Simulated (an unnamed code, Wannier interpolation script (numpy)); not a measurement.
# AgI: Hall response under strain, part 2 of 2

How sensitive is the Hall response of AgI to the lattice?

unnamed code; LDA, plane waves, spinors with spin–orbit coupling; Wannier interpolation.

So far. Step 6 (The Wannier set): The run wrote the overlaps, projections and energies for the next step. Step 8 (Self-consistent run, the unnamed code): The run, held to time reversal, converged; its Fermi energy lies at 8.26 eV on this program's zero.

The database entry behind the starting cell differs from later determinations by our own check (about 0.3 % short), so it need not match the best structure at ambient conditions.

## (9) Wannier functions

Level of this step: LDA plane-wave DFT on spinors with spin-orbit coupling, PAW potentials; Wannier functions (unnamed code).

The Wannier step is made anew for this run.

Trial orbitals: Ag 5s, Ag 4d, I 5s and I 5p (20 spinor functions). The windows are counted from the Fermi energy of the run before: outer to 10.0 eV above it, frozen to 0.1 eV.

File input.yaml:

```yaml
crystal:
  lattice:
    - [0.0, 3.17043044, 3.17043044]
    - [3.17043044, 0.0, 3.17043044]
    - [3.17043044, 3.17043044, 0.0]
  atoms:
    - { symbol: Ag, position: [0.0, 0.0, 0.0] }
    - { symbol: I, position: [0.25, 0.25, 0.25] }
kpoints:
  mp_grid: { grid: [6, 6, 6] }
scf:
  occupations: { method: fermi_dirac, width: 0.05 }
  n_extra_bands: 4
  max_iter: 120
hamiltonian:
  xc: lda
magnetization:
  noncollinear: true
  spin_orbit: true
checkpoint:
  read: ck
output:
  wannier:
    kmesh: [4, 4, 4]
    projections:
      - { species: Ag, l: s, shell: 5 }
      - { species: Ag, l: d, shell: 4 }
      - { species: I, l: s, shell: 5 }
      - { species: I, l: p, shell: 5 }
    seedname: w
    disentanglement: { window: [-5.87, 18.25], frozen_window: [-5.87, 8.31] }
```

Launch:

```sh
$ dft run input.yaml --threads 2 --pin off --max-ram 5120MiB --backend cpu --events-out ev --progress --plain --runs-dir out
```

Numbers of over 12 decimals in the logs are rounded to 6 here.

What it wrote:

```text
[...]
Crystal: 2 atoms, lattice volume = 63.736 Å³
Basis set: ecut = 420 eV, 1243 PW (Γ)
Bands: 40, of which v1, the nominal top of the filled ones, is band 36 counted from 1 (35 counted from 0)
Symmetry: 24 space group operations + 24 with time reversal
[...]
k-points: 16 of 216 (time reversal used)
Projection manifold: j_resolved (fully-relativistic pseudo-atomic orbitals)
[...]
--- Band table (eV; the first three rows and the last of 16) ---
  k-point 0: bands = [... 32 lower, 7.8349, 7.8349, 7.8349, 7.8349, 8.6560, 8.6560, 12.9191, 12.9191]
  k-point 1: bands = [... 32 lower, 7.2040, 7.2040, 7.5653, 7.6330, 9.6431, 9.6431, 12.8612, 12.8612]
  k-point 2: bands = [... 32 lower, 6.7795, 6.7795, 7.1201, 7.1941, 10.1113, 10.1113, 13.6002, 13.6002]
  k-point 15: bands = [... 32 lower, 5.1674, 5.2191, 5.7314, 5.7453, 11.7663, 11.8706, 11.9577, 12.1327]
[key lines of the parts left out:]
SCF converged after 3 iterations
Magnetization: |M| = 0.0000 μB,  M = (+0.0000, +0.0000, +0.0000) μB
Free energy (F): -14819.494061 eV
Fermi energy:    8.263894 eV
```

The job ended after 23 s (2 threads of Arm Neoverse N1, shared host; peak memory 0.52 GiB).

The run wrote the overlaps, projections and energies for the next step.

## (10) Berry-phase sums

The script again builds its own model from the overlaps and sums it.

File berry.in:

```
seed = w
model = projections
fermi_energy = 8.24554
temperature = 300
threads = 2
meshes = 28 28 28  56 56 56  84 84 84
reduce_mesh = true
outer_window = -5.87 16.86
frozen_window = -5.87 8.56
subspace_iterations = 15
spread_steps = 150
start = atomic
broadening = 0.1
plane = -0.5 -0.0 -0.5  1 0 0  0 0 1
plane_points = 61
bands_file = bands.tsv
path = 0 0 0  -0.5 -0.5 0  -0.375 -0.375 0.25  -0.375 0 0.375  0 0 0  0 0 0.5
check_window = 0.72
```

Launch:

```sh
$ python berry.py berry.in
```

What it wrote:

```text
Wannier interpolation of Berry-phase quantities

 bands 50, functions 20, k-points 64 (4 4 4), neighbours 8
 states in the outer window: 24 to 31; frozen: 18 to 18
 subspace: Omega_I = 22.8398 A^2 after 15 iterations; least singular value of the projections 4.71e-01; spread descent 14 steps; share on the trial orbitals 0.9914
 total spread 28.7631 A^2
   n      centre (A)                     spread (A^2)
   1    0.0000    0.0000    0.0000     2.8552
   2    0.0000    0.0000    0.0000     2.8552
   3    0.0000    0.0000    0.0000     0.7408
   4    0.0000    0.0000    0.0000     0.7408
   5    0.0000    0.0000    0.0000     0.7724
   6    0.0000    0.0000    0.0000     0.7724
[...]
sums are averaged over 48 operations of the point group (24 with time reversal)

 bands on the path within 0.72 eV of the Fermi level: miss against the run's own, r.m.s. 157.1 meV, largest 469 meV (99 levels)
 model ready after 2 s

 anomalous Hall conductivity at the Fermi level (S/cm)
   mesh            T = 0: yz          zx          xy    |  T: yz          zx          xy       seconds   points summed
   28   28   28          0.0         0.0         0.0  |         0.0         0.0         0.0      15.3     21952
   56   56   56          0.0         0.0         0.0  |         0.0         0.0         0.0       4.8      6656
   84   84   84          0.0         0.0         0.0  |         0.0         0.0         0.0      12.7     18304
 mesh 28 28 28: spin Hall z:xy x:yz y:zx      -8.6      -8.6      -8.6; orbital     -83.4     -83.4     -83.4; Nernst   0.000   0.000   0.000
 mesh 56 56 56: spin Hall z:xy x:yz y:zx      -8.6      -8.6      -8.6; orbital     -83.4     -83.4     -83.4; Nernst   0.000   0.000   0.000
 mesh 84 84 84: spin Hall z:xy x:yz y:zx      -8.6      -8.6      -8.6; orbital     -83.4     -83.4     -83.4; Nernst   0.000   0.000   0.000
 largest part removed by the averaging on the shifted mesh 28 28 28 (noise of model and mesh): ahc 0, shc 0, ohc 0

 at the Fermi level, T = 300 K: states below 18.000, density of states 0.000 /eV a cell
[...]
plasma energies xx yy zz (eV):    0.000    0.000    0.000
[...]
spin Hall conductivity ((hbar/e) S/cm); rows current, columns field
   x         0.0        0.0        0.0
             0.0        0.0       -8.6
             0.0        8.6        0.0
   y         0.0        0.0        8.6
             0.0        0.0        0.0
            -8.6        0.0        0.0
   z         0.0       -8.6        0.0
             8.6        0.0        0.0
             0.0        0.0        0.0
 orbital (atom-centred) Hall conductivity ((hbar/e) S/cm); rows current, columns field
   x         0.0        0.0        0.0
             0.0        0.0      -83.4
             0.0       83.4        0.0
   y         0.0        0.0       83.4
             0.0        0.0        0.0
           -83.4        0.0        0.0
   z         0.0      -83.4        0.0
            83.4        0.0        0.0
             0.0        0.0        0.0
[...]
curvature map on 61 x 61 points: largest |Omega| x y z (A^2)        1.3        0.0        1.3

 done after 37 s
```

Wall time 38 s (2 threads); peak memory 0.15 GiB; 70 s of CPU time.

The model misses the run's bands near the Fermi energy by more than 50 meV r.m.s. or 400 meV, so its sums are not taken as properties.

Numbers from this step:

| Item | Value |
| --- | --- |
| least singular value of the projections | 0.4705 |
| miss along the path near the Fermi energy, r.m.s. | 0.1571 eV |
| miss along the path near the Fermi energy, largest | 0.4691 eV |

## (11) Summary of results

```yaml
comparison: none obtained
```

**Reading.** Fewer than two runs gave values that stand (unstrained: the model missed its limits, axial strain +0.040: the model missed its limits and volume strain -0.060: the model missed its limits), so the series gives no comparison.

[Logs and program files are shortened in this print: banners, set-up blocks, solver, clock and traceback lines can be left out without a mark of their own.]

[Logs are printed without paths, hosts, clocks, repeated set-up lines and the standing remarks that a program may print on its own settings, such as how far it seeks lower states.]

[Hosts, paths, dates, database ids (printed as entryN), source tags and the programs' standing remarks are cut or masked in the printed files.]

[Where a cell is said to come from a database of computed structures, the database is the Materials Project.]

[Lattice constants of own cells that a recipe calls measured were typed without a cited source.]
